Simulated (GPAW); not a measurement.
Entries from a set of simulations; values are calculated unless marked as measured.

```cif
data_gan
_symmetry_space_group_name_H-M 'F-43m'
_symmetry_Int_Tables_number 216
_cell_length_a 4.5070
_cell_length_b 4.5070
_cell_length_c 4.5070
_cell_angle_alpha 90.000
_cell_angle_beta 90.000
_cell_angle_gamma 90.000
_cell_volume 91.55
loop_
_atom_site_label
_atom_site_type_symbol
_atom_site_symmetry_multiplicity
_atom_site_Wyckoff_symbol
_atom_site_fract_x
_atom_site_fract_y
_atom_site_fract_z
_atom_site_occupancy
Ga1 Ga 4 a 0.00000 0.00000 0.00000 1
N1 N 4 d 0.25000 0.25000 0.75000 1
_calc_subject 'Optical response of GaN'
_calc_method 'DFT, PBE, plane-wave PAW (GPAW data sets), scalar-relativistic, RPA, optical limit (and 2 further levels or steps)'
_calc_program 'GPAW 26.7.0'
_calc_settings_of_one_run 'response mesh 13×13×13, line width 0.1 eV, local field cutoff 60 eV, cutoff 500 eV, RPA kernel'
_calc_cost '3 runs, 23 s in all on 1 thread of Arm Neoverse V2, shared host (the runs of this entry)'
_calc_notes 'Excitons and phonon-assisted transitions are missing; PBE gaps are as a rule too small, which pulls the onset down and ε∞ up. Distinct maxima of Im ε, read by a parabola through the highest points, lie at 6.11 eV (7.8), 7.20 eV (8.7), 7.79 eV (7.4) and 9.89 eV (5.9).'
_calc_electronic_dielectric_constant_eps_infinity_mean_over_x_y_and_z_by_symmetry_where_fewer_were_run_rpa '5.74'
_calc_main_peak_of_im_epsilon_first_axis '7.20 eV'
```

[Machine, clock and banner lines and Python warnings are left out of the logs.]

[Logs are printed without paths, hosts, clocks, repeated set-up lines and the standing remarks that a program may print on its own settings, such as how far it seeks lower states.]

[Hosts, paths, dates, database ids (printed as entryN), source tags and the programs' standing remarks are cut or masked in the printed files.]
